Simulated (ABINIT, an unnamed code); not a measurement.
# BP (F-43m): elastic constants by linear response

Wanted: the second derivatives of the energy of BP (F-43m) by strain, field and displacement.

Method: DFT LDA, scalar-relativistic, plane waves, PseudoDojo norm-conserving pseudopotentials, in ABINIT 10.8.3.

**What experiment says.**

For BP, zinc blende (metal-flux-grown single crystal, 100 K), “Thermal expansion coefficients of high thermal conducting BAs and BP materials” (2019, arxiv:1906.04101) gives, by single-crystal XRD (Mo K-alpha): lattice constant a (cubic a at 100 K) 4.5383 ± 0.0008 Å.

“Boron phosphide under pressure: in situ study by Raman scattering and X-ray diffraction” (2015, arxiv:1505.05714) reports for BP, zinc blende, by Raman scattering, 514.5 nm, backscattering (synthetic BP; powder or crystal not specified, 300 K): Raman mode (TO at Gamma (T2), ambient spectrum) 794 cm⁻¹ [very weak band; the pressure fit in the same paper quotes about 797 cm-1].

## Step 1: The starting structure

The structure is cubic, space group F-43m (No. 216). The conventional cell has a = 4.487 Å, b = 4.487 Å, c = 4.487 Å, α = 90.00°, β = 90.00°, γ = 90.00°. B has 4 P at 1.94 Å nearest. Nearest to P lie 4 B at 1.94 Å. Farther neighbours are not listed.

Structure file:

```cif
data_structure
_symmetry_space_group_name_H-M 'F-43m'
_symmetry_Int_Tables_number 216
_cell_length_a 4.4873
_cell_length_b 4.4873
_cell_length_c 4.4873
_cell_angle_alpha 90.000
_cell_angle_beta 90.000
_cell_angle_gamma 90.000
_cell_volume 90.35
loop_
_atom_site_label
_atom_site_type_symbol
_atom_site_symmetry_multiplicity
_atom_site_Wyckoff_symbol
_atom_site_fract_x
_atom_site_fract_y
_atom_site_fract_z
_atom_site_occupancy
B1 B 4 a 0.00000 0.00000 0.00000 1
P1 P 4 d 0.25000 0.25000 0.75000 1
```

## Step 2: Relaxation

The harmonic expansion needs vanishing forces, and a free crystal bears no stress, so cell and atoms are brought to rest. Stress is more sensitive to the basis than forces are: the last 3 Ha under the cutoff are smoothed with ecutsm.

The starting cell comes from a relaxation made beforehand in the unnamed code (LDA, PseudoDojo NC).

relax.abi reads:

```
# relaxation
ionmov 2
optcell 2
dilatmx 1.08
ntime 40
tolmxf 1.0d-05
tolvrs 1.0d-14
prtwf 0
prtden 0
chksymtnons 0

# basis, mesh and filling
ecut 42.0
ecutsm 3.0
ngkpt 10 10 10
nshiftk 1
shiftk 0.0 0.0 0.0
istwfk *1
occopt 1
nband 4
nstep 100
diemac 9.0
prtebands 0
prtgsr 0
useylm 1

# cell and atoms
acell 5.996037059 5.996037059 5.996037059
rprim 
    0.0 0.7071067812 0.7071067812
    0.7071067812 0.0 0.7071067812
    0.7071067812 0.7071067812 0.0
ntypat 2
znucl 5 15
natom 2
typat 1 2
xred 
    0.0 0.0 0.0
    0.25 0.25 0.25
pp_dirpath "./pseudo"
pseudos "B.upf, P.upf"
```

Command:

```sh
$ OMP_NUM_THREADS=1 mpirun -n 4 abinit relax.abi > relax.log
```

Numbers of over 12 decimals in the logs are rounded to 6 here.

relax.abo, the main output file:

```text
[banners, grids, parts of the stress and lines that vanish by symmetry left out]
- input  file    -> relax.abi
- output file    -> relax.abo
- root for input  files -> relaxi
[...]
Symmetries : space group F-4 3 m (#216); Bravais cF (face-center cubic)
[...]
mpw =        2525          nfft =       64000          nkpt =          47
[...]
== DATASET  1 ==================================================================
[...]
cutoff_energies: {ecut:  42.0, pawecutdg:  -1.0, }
[...]
ETOT  1  -9.913847    -9.914E+00 1.843E-01 2.135E+02
 ETOT  2  -9.941335    -2.749E-02 2.507E-05 3.756E+01
 ETOT  3  -9.945917    -4.582E-03 7.882E-05 8.791E-01
 ETOT  4  -9.946020    -1.032E-04 1.444E-06 1.638E-03
 ETOT  5  -9.946020    -1.490E-07 3.944E-08 2.168E-05
[...]
At SCF step   10       vres2   =  6.48E-17 < tolvrs=  1.00E-14 =>converged.
[...]
sigma(1 1)=  1.74655755E-07  sigma(3 2)=  0.00000000E+00
  sigma(2 2)=  1.74655755E-07  sigma(3 1)=  0.00000000E+00
  sigma(3 3)=  1.74655755E-07  sigma(2 1)=  0.00000000E+00
[...]
convergence: {deltae: -4.228E-13, res2:  6.477E-17, residm:  1.542E-16, diffor: null, }
etotal    :  -9.94602035E+00
[...]
ETOT  1  -9.946020    -9.946E+00 2.870E-11 1.005E-06
[...]
ETOT  5  -9.946020     2.984E-13 1.918E-16 2.430E-13
 ETOT  6  -9.946020    -1.865E-13 4.941E-19 6.688E-16
 At SCF step    6       vres2   =  6.69E-16 < tolvrs=  1.00E-14 =>converged.
[...]
sigma(1 1)=  8.12971556E-08  sigma(3 2)=  0.00000000E+00
  sigma(2 2)=  8.12971556E-08  sigma(3 1)=  0.00000000E+00
  sigma(3 3)=  8.12971556E-08  sigma(2 1)=  0.00000000E+00
[...]
convergence: {deltae: -1.865E-13, res2:  6.688E-16, residm:  4.941E-19, diffor: null, }
etotal    :  -9.94602035E+00
[...]
At Broyd/MD step   2, gradients are converged :
[...]
sigma(1 1)=  8.12971556E-08  sigma(3 2)=  0.00000000E+00
  sigma(2 2)=  8.12971556E-08  sigma(3 1)=  0.00000000E+00
  sigma(3 3)=  8.12971556E-08  sigma(2 1)=  0.00000000E+00
[...]
- sigma(1 1)=  2.39184489E-03  sigma(3 2)=  0.00000000E+00
- sigma(2 2)=  2.39184489E-03  sigma(3 1)=  0.00000000E+00
- sigma(3 3)=  2.39184489E-03  sigma(2 1)=  0.00000000E+00
[...]
fcart     -0.0000000000E+00 -0.0000000000E+00 -0.0000000000E+00
           strten      8.1297155557E-08  8.1297155557E-08  8.1297155557E-08
================================================================================

[key lines of the parts left out:]
pressure_GPa:  -2.3918E-03
Total energy (etotal) [Ha]= -9.94602034874965E+00
```

Wall time 15 s (4 MPI ranks of Intel Xeon at 2.70GHz, shared host); 57 s of CPU time.

Little changed from the start: no atom moved by 0.005 Å and no cell edge by 0.1 %.

Read from the output:

| Item | Value |
| --- | --- |
| volume per atom | 11.29 Å³ |
| pressure | -0.002392 GPa |

## Step 3: Self-consistent run for the response

The response is built on these wavefunctions, so the potential is converged far more tightly than an energy would need. The mesh is shifted off Γ, since shifted meshes converge sums over the zone faster. ecutsm smooths the kinetic energy at the cutoff, which the strain response needs since the basis changes with the cell.

gs.abi reads:

```
# ground state
tolvrs 1.0d-16
prtden 1
prtwf 1

# basis, mesh and filling
ecut 42.0
ecutsm 3.0
ngkpt 8 8 8
nshiftk 4
shiftk 
    0.5 0.5 0.5
    0.5 0.0 0.0
    0.0 0.5 0.0
    0.0 0.0 0.5
istwfk *1
occopt 1
nband 4
nstep 100
diemac 9.0
prtebands 0
prtgsr 0
useylm 1

# cell and atoms
acell 5.996005642 5.996005642 5.996005642
rprim 
    0.0 0.7071067812 0.7071067812
    0.7071067812 0.0 0.7071067812
    0.7071067812 0.7071067812 0.0
ntypat 2
znucl 5 15
natom 2
typat 1 2
xred 
    0.0 0.0 0.0
    0.25 0.25 0.25
pp_dirpath "./pseudo"
pseudos "B.upf, P.upf"
```

Command:

```sh
$ OMP_NUM_THREADS=1 mpirun -n 4 abinit gs.abi > gs.log
```

gs.abo, the main output file:

```text
[banners, grids, parts of the stress and lines that vanish by symmetry left out]
- input  file    -> gs.abi
- output file    -> gs.abo
- root for input  files -> gsi
[...]
Symmetries : space group F-4 3 m (#216); Bravais cF (face-center cubic)
[...]
mpw =        1998          nfft =       46656          nkpt =          60
[...]
== DATASET  1 ==================================================================
[...]
cutoff_energies: {ecut:  42.0, pawecutdg:  -1.0, }
[...]
ETOT  1  -9.918856    -9.919E+00 7.797E-02 1.576E+02
 ETOT  2  -9.941025    -2.217E-02 1.167E-05 2.932E+01
 ETOT  3  -9.945937    -4.912E-03 6.879E-05 5.923E-01
 ETOT  4  -9.946032    -9.516E-05 1.094E-06 1.217E-03
 ETOT  5  -9.946033    -1.458E-07 2.446E-08 1.411E-05
[...]
ETOT 10  -9.946033    -3.730E-14 3.866E-17 2.293E-16
 ETOT 11  -9.946033     1.776E-14 6.652E-19 2.235E-18
 At SCF step   11       vres2   =  2.24E-18 < tolvrs=  1.00E-16 =>converged.
[...]
sigma(1 1)=  1.93306208E-07  sigma(3 2)=  0.00000000E+00
  sigma(2 2)=  1.93306208E-07  sigma(3 1)=  0.00000000E+00
  sigma(3 3)=  1.93306208E-07  sigma(2 1)=  0.00000000E+00
[...]
convergence: {deltae:  1.776E-14, res2:  2.235E-18, residm:  6.652E-19, diffor: null, }
etotal    :  -9.94603255E+00
[...]
sigma(1 1)=  1.93306208E-07  sigma(3 2)=  0.00000000E+00
  sigma(2 2)=  1.93306208E-07  sigma(3 1)=  0.00000000E+00
  sigma(3 3)=  1.93306208E-07  sigma(2 1)=  0.00000000E+00
[...]
- sigma(1 1)=  5.68726498E-03  sigma(3 2)=  0.00000000E+00
- sigma(2 2)=  5.68726498E-03  sigma(3 1)=  0.00000000E+00
- sigma(3 3)=  5.68726498E-03  sigma(2 1)=  0.00000000E+00
[...]
fcart     -0.0000000000E+00 -0.0000000000E+00 -0.0000000000E+00
           strten      1.9330620757E-07  1.9330620757E-07  1.9330620757E-07
================================================================================

[key lines of the parts left out:]
pressure_GPa:  -5.6873E-03
```

Elapsed: 10 s, on 4 MPI ranks; 39 s of CPU time.

This step gave:

| Quantity | Value |
| --- | --- |
| pressure | -0.005687 GPa |

The cell stands at -0.0057 GPa, close enough for phonons.

## Step 4: Empty bands

Empty bands on the ground state's density check that the gap assumed so far is there in this cell.

gap.abi reads:

```
# empty bands on the ground state's density
iscf -2
getden_filepath "gso_DEN"
tolwfr 1.0d-12
nbdbuf 2
prtwf 0

# basis, mesh and filling
ecut 42.0
ecutsm 3.0
ngkpt 12 12 12
nshiftk 1
shiftk 0.0 0.0 0.0
istwfk *1
occopt 1
nband 8
nstep 100
diemac 9.0
prtebands 0
prtgsr 0
useylm 1

# cell and atoms
acell 5.996005642 5.996005642 5.996005642
rprim 
    0.0 0.7071067812 0.7071067812
    0.7071067812 0.0 0.7071067812
    0.7071067812 0.7071067812 0.0
ntypat 2
znucl 5 15
natom 2
typat 1 2
xred 
    0.0 0.0 0.0
    0.25 0.25 0.25
pp_dirpath "./pseudo"
pseudos "B.upf, P.upf"
```

Command:

```sh
$ OMP_NUM_THREADS=1 mpirun -n 4 abinit gap.abi > gap.log
```

gap.abo, the main output file:

```text
[banners, grids, parts of the stress and lines that vanish by symmetry left out]
- input  file    -> gap.abi
- output file    -> gap.abo
- root for input  files -> gapi
[...]
Symmetries : space group F-4 3 m (#216); Bravais cF (face-center cubic)
[...]
mpw =        2006          nfft =       46656          nkpt =          72
[...]
== DATASET  1 ==================================================================
[...]
cutoff_energies: {ecut:  42.0, pawecutdg:  -1.0, }
[...]
-outvars: echo values of variables after computation
            acell      5.9960056420E+00  5.9960056420E+00  5.9960056420E+00 Bohr
================================================================================
```

Elapsed: 9.4 s, on 4 MPI ranks; 36 s of CPU time.

Numbers from this step:

```
gap on the k-mesh : 1.157 eV
```

In this cell the gap on the mesh is 1.2 eV, indirect (smallest direct 3.4 eV), so fixed occupations hold.

## Step 5: Linear response at Γ

The derivative of the wavefunctions by k comes first, since the response to a field is built on it; then the field and the displacements that symmetry doesn't supply are solved at q = 0. Strain perturbations add the elastic and piezoelectric tensors.

It reads the wavefunctions written in step 3.

dfpt_gamma.abi reads:

```
ndtset 2

# common to the responses
getwfk_filepath "gso_WFK"
kptopt 2
nqpt 1
qpt 0.0 0.0 0.0
asr 0
chneut 0

# d/dk
rfelfd1 2
rfdir1 1 1 1
iscf1 -3
tolwfr1 1.0d-20

# displacements, field, strain
rfphon2 1
rfatpol2 1 2
rfdir2 1 1 1
rfelfd2 3
getddk2 1
rfstrs2 3
tolvrs2 1.0d-10
prtwf2 0

# basis, mesh and filling
ecut 42.0
ecutsm 3.0
ngkpt 8 8 8
nshiftk 4
shiftk 
    0.5 0.5 0.5
    0.5 0.0 0.0
    0.0 0.5 0.0
    0.0 0.0 0.5
istwfk *1
occopt 1
nband 4
nstep 100
diemac 9.0
prtebands 0
prtgsr 0
useylm 1

# cell and atoms
acell 5.996005642 5.996005642 5.996005642
rprim 
    0.0 0.7071067812 0.7071067812
    0.7071067812 0.0 0.7071067812
    0.7071067812 0.7071067812 0.0
ntypat 2
znucl 5 15
natom 2
typat 1 2
xred 
    0.0 0.0 0.0
    0.25 0.25 0.25
pp_dirpath "./pseudo"
pseudos "B.upf, P.upf"
```

Command:

```sh
$ OMP_NUM_THREADS=1 mpirun -n 4 abinit dfpt_gamma.abi > dfpt_gamma.log
```

dfpt_gamma.abo, the main output file:

```text
[banners, grids, parts of the stress and lines that vanish by symmetry left out]
- input  file    -> dfpt_gamma.abi
- output file    -> dfpt_gamma.abo
- root for input  files -> dfpt_gammai
[...]
DATASET    1 : space group F-4 3 m (#216); Bravais cF (face-center cubic)
[...]
nfft =       46656          nkpt =        1024
[...]
DATASET    2 : space group F-4 3 m (#216); Bravais cF (face-center cubic)
[...]
nfft =       46656          nkpt =        1024
[...]
== DATASET  1 ==================================================================
[...]
cutoff_energies: {ecut:  42.0, pawecutdg:  -1.0, }
[...]
- 15.00000   5.00000  180309                  znucl, zion, pspdat
[...]
Perturbation : derivative vs k along direction   1
[...]
-ETOT  1  -12.674992669748     -1.267E+01 1.811E+00 0.000E+00
 ETOT  2  -12.711876198363     -3.688E-02 1.240E-02 0.000E+00
 ETOT  3  -12.712114229093     -2.380E-04 8.772E-05 0.000E+00
 ETOT  4  -12.712116692467     -2.463E-06 2.017E-06 0.000E+00
 ETOT  5  -12.712116725235     -3.277E-08 3.049E-08 0.000E+00
[...]
At SCF step   13   max residual=  9.99E-21 < tolwfr=  1.00E-20 =>converged.
[...]
Perturbation : derivative vs k along direction   2
[...]
-ETOT  1  -12.674992669602     -1.267E+01 1.811E+00 0.000E+00
[...]
At SCF step   13   max residual=  9.99E-21 < tolwfr=  1.00E-20 =>converged.
[...]
Perturbation : derivative vs k along direction   3
[...]
-ETOT  1  -12.674992669457     -1.267E+01 1.811E+00 0.000E+00
[...]
At SCF step   13   max residual=  9.99E-21 < tolwfr=  1.00E-20 =>converged.
[...]
1        1       2.3912169058   -0.0000000000
     1        2       1.1956084529   -0.0000000000
     1        3       1.1956084529   -0.0000000000
     2        1       1.1956084529   -0.0000000000
     2        2       2.3912169058   -0.0000000000
     2        3       1.1956084529    0.0000000000
     3        1       1.1956084529   -0.0000000000
     3        2       1.1956084529    0.0000000000
     3        3       2.3912169058    0.0000000000
[...]
== DATASET  2 ==================================================================
[...]
cutoff_energies: {ecut:  42.0, pawecutdg:  -1.0, }
[...]
Perturbation : displacement of atom   1   along direction   1
[...]
-ETOT  1   8.157752     -2.238E+02 7.844E-01 2.550E+03
[...]
At SCF step    9       vres2   =  8.02E-12 < tolvrs=  1.00E-10 =>converged.
[...]
Perturbation : displacement of atom   2   along direction   1
[...]
-ETOT  1   7.494357     -1.173E+02 8.789E-01 2.170E+02
[...]
At SCF step    9       vres2   =  2.53E-13 < tolvrs=  1.00E-10 =>converged.
[...]
Perturbation : homogeneous electric field along direction   1
[...]
-ETOT  1  -158.42444453231     -1.584E+02 1.963E+01 1.476E+04
[...]
At SCF step    9       vres2   =  7.70E-12 < tolvrs=  1.00E-10 =>converged.
[...]
-ETOT  1   2.272879     -5.396E+00 2.526E+00 1.722E+03
[...]
At SCF step    9       vres2   =  1.34E-12 < tolvrs=  1.00E-10 =>converged.
[...]
-ETOT  1   2.272963     -5.395E+00 2.526E+00 1.723E+03
[...]
-ETOT  1   2.273071     -5.395E+00 2.526E+00 1.723E+03
[...]
-ETOT  1   1.718074     -4.533E+00 5.676E-01 2.857E+03
[...]
-ETOT  1   1.718125     -4.533E+00 5.676E-01 2.858E+03
[...]
At SCF step    8       vres2   =  3.82E-12 < tolvrs=  1.00E-10 =>converged.
[...]
-ETOT  1   1.718183     -4.533E+00 5.676E-01 2.858E+03
[...]
ETOT  7   1.135549     -7.686E-11 1.336E-11 1.104E-09
 ETOT  8   1.135549     -7.887E-13 3.638E-13 3.771E-12
 At SCF step    8       vres2   =  3.77E-12 < tolvrs=  1.00E-10 =>converged.
[...]
Dielectric tensor, in cartesian coordinates,
[...]
1    4   1    4         9.1351439032        -0.0000000000
   1    4   2    4        -0.0000000000        -0.0000000000
   1    4   3    4        -0.0000000000        -0.0000000000
   2    4   1    4        -0.0000000000        -0.0000000000
   2    4   2    4         9.1351439032        -0.0000000000
   2    4   3    4        -0.0000000000        -0.0000000000
   3    4   1    4        -0.0000000000        -0.0000000000
   3    4   2    4        -0.0000000000        -0.0000000000
   3    4   3    4         9.1351439032        -0.0000000000
  Effective charges, in cartesian coordinates,
[...]
1    1   1    4        -0.6431159629         0.0000000000
   2    1   1    4        -0.0000000000         0.0000000000
   3    1   1    4         0.0000000000         0.0000000000
   1    2   1    4         0.6432471877         0.0000000000
   2    2   1    4         0.0000000000         0.0000000000
[...]
Effective charges, in cartesian coordinates,
[...]
Rigid-atom elastic tensor , in cartesian coordinates,
[...]
Rigid-atom proper piezoelectric tensor, in cartesian coordinates,
[...]
2    4   2    6         0.0013346482         0.0000000000
   2    4   3    6         0.0000000000         0.0000000000
   3    4   1    5         0.0000000000         0.0000000000
   3    4   2    5         0.0000000000         0.0000000000
   3    4   3    5         0.0000000000         0.0000000000
   3    4   1    6         0.0000000000         0.0000000000
   3    4   2    6         0.0000000000         0.0000000000
   3    4   3    6         0.0013346482         0.0000000000
  Phonon wavevector (reduced coordinates) :  0.00000  0.00000  0.00000
 Phonon energies in Hartree :
[...]
Phonon frequencies in cm-1    :
-  1.913843E-01  1.913846E-01  1.913853E-01  8.210592E+02  8.210592E+02
-  8.210592E+02
  Phonon at Gamma, with non-analyticity in the
[...]
Phonon energies in Hartree :
[...]
Phonon frequencies in cm-1    :
-  1.913843E-01  1.913846E-01  1.916372E-01  8.210592E+02  8.210592E+02
-  8.285209E+02
  Phonon at Gamma, with non-analyticity in the
[...]
Phonon energies in Hartree :
[...]
Phonon frequencies in cm-1    :
-  1.913843E-01  1.913853E-01  1.916365E-01  8.210592E+02  8.210592E+02
-  8.285209E+02
  Phonon at Gamma, with non-analyticity in the
[...]
Phonon energies in Hartree :
[...]
Phonon frequencies in cm-1    :
-  1.913846E-01  1.913853E-01  1.916362E-01  8.210592E+02  8.210592E+02
-  8.285209E+02
[...]
fcart2     0.0000000000E+00  0.0000000000E+00  0.0000000000E+00
           strten2     0.0000000000E+00  0.0000000000E+00  0.0000000000E+00
================================================================================
```

The job ended after 7.4 min (4 MPI ranks; 30 min of CPU time).

Read from the output:

```yaml
miss_of_the_charge_sum_rule: 1.31e-4 e
largest_acoustic_frequency_at_the_zone_centre_before_the_sum_rule: 0.19 cm⁻¹
highest_optical_zone_centre_mode_no_lo_to_term: 821.1 cm⁻¹
lowest_optical_zone_centre_mode: 821.1 cm⁻¹
mean_high_frequency_dielectric_constant: 9.135
largest_born_charge_in_size_third_of_the_trace: 0.6432 e
```

Born charge (rows field, columns displacement), before the sum rule (e), principal values of the symmetric part by kind of site:

| atom | atoms with these values | low | middle | high | mean |
| --- | --- | --- | --- | --- | --- |
| B1 | 1 | -0.6431 | -0.6431 | -0.6431 | -0.6431 |
| P2 | 1 | 0.6432 | 0.6432 | 0.6432 | 0.6432 |

In full for B1:

```
-0.6431  0.0000  0.0000
 0.0000 -0.6431  0.0000
 0.0000  0.0000 -0.6431
```

High-frequency dielectric tensor:

```
9.14 0.00 0.00
0.00 9.14 0.00
0.00 0.00 9.14
```

The acoustic modes at Γ come out as far as 0.2 cm⁻¹ from zero, where they should vanish, a small numerical error; the Born charges miss their sum rule by 1.3e-4 e, which is good.

[end of part 1 of 3]

[Host names and launcher messages were left out of these logs when they were recorded.]

[Logs are printed without paths, hosts, clocks, repeated set-up lines and the standing remarks that a program may print on its own settings, such as how far it seeks lower states.]

[Hosts, paths, dates, database ids (printed as entryN), source tags and the programs' standing remarks are cut or masked in the printed files.]
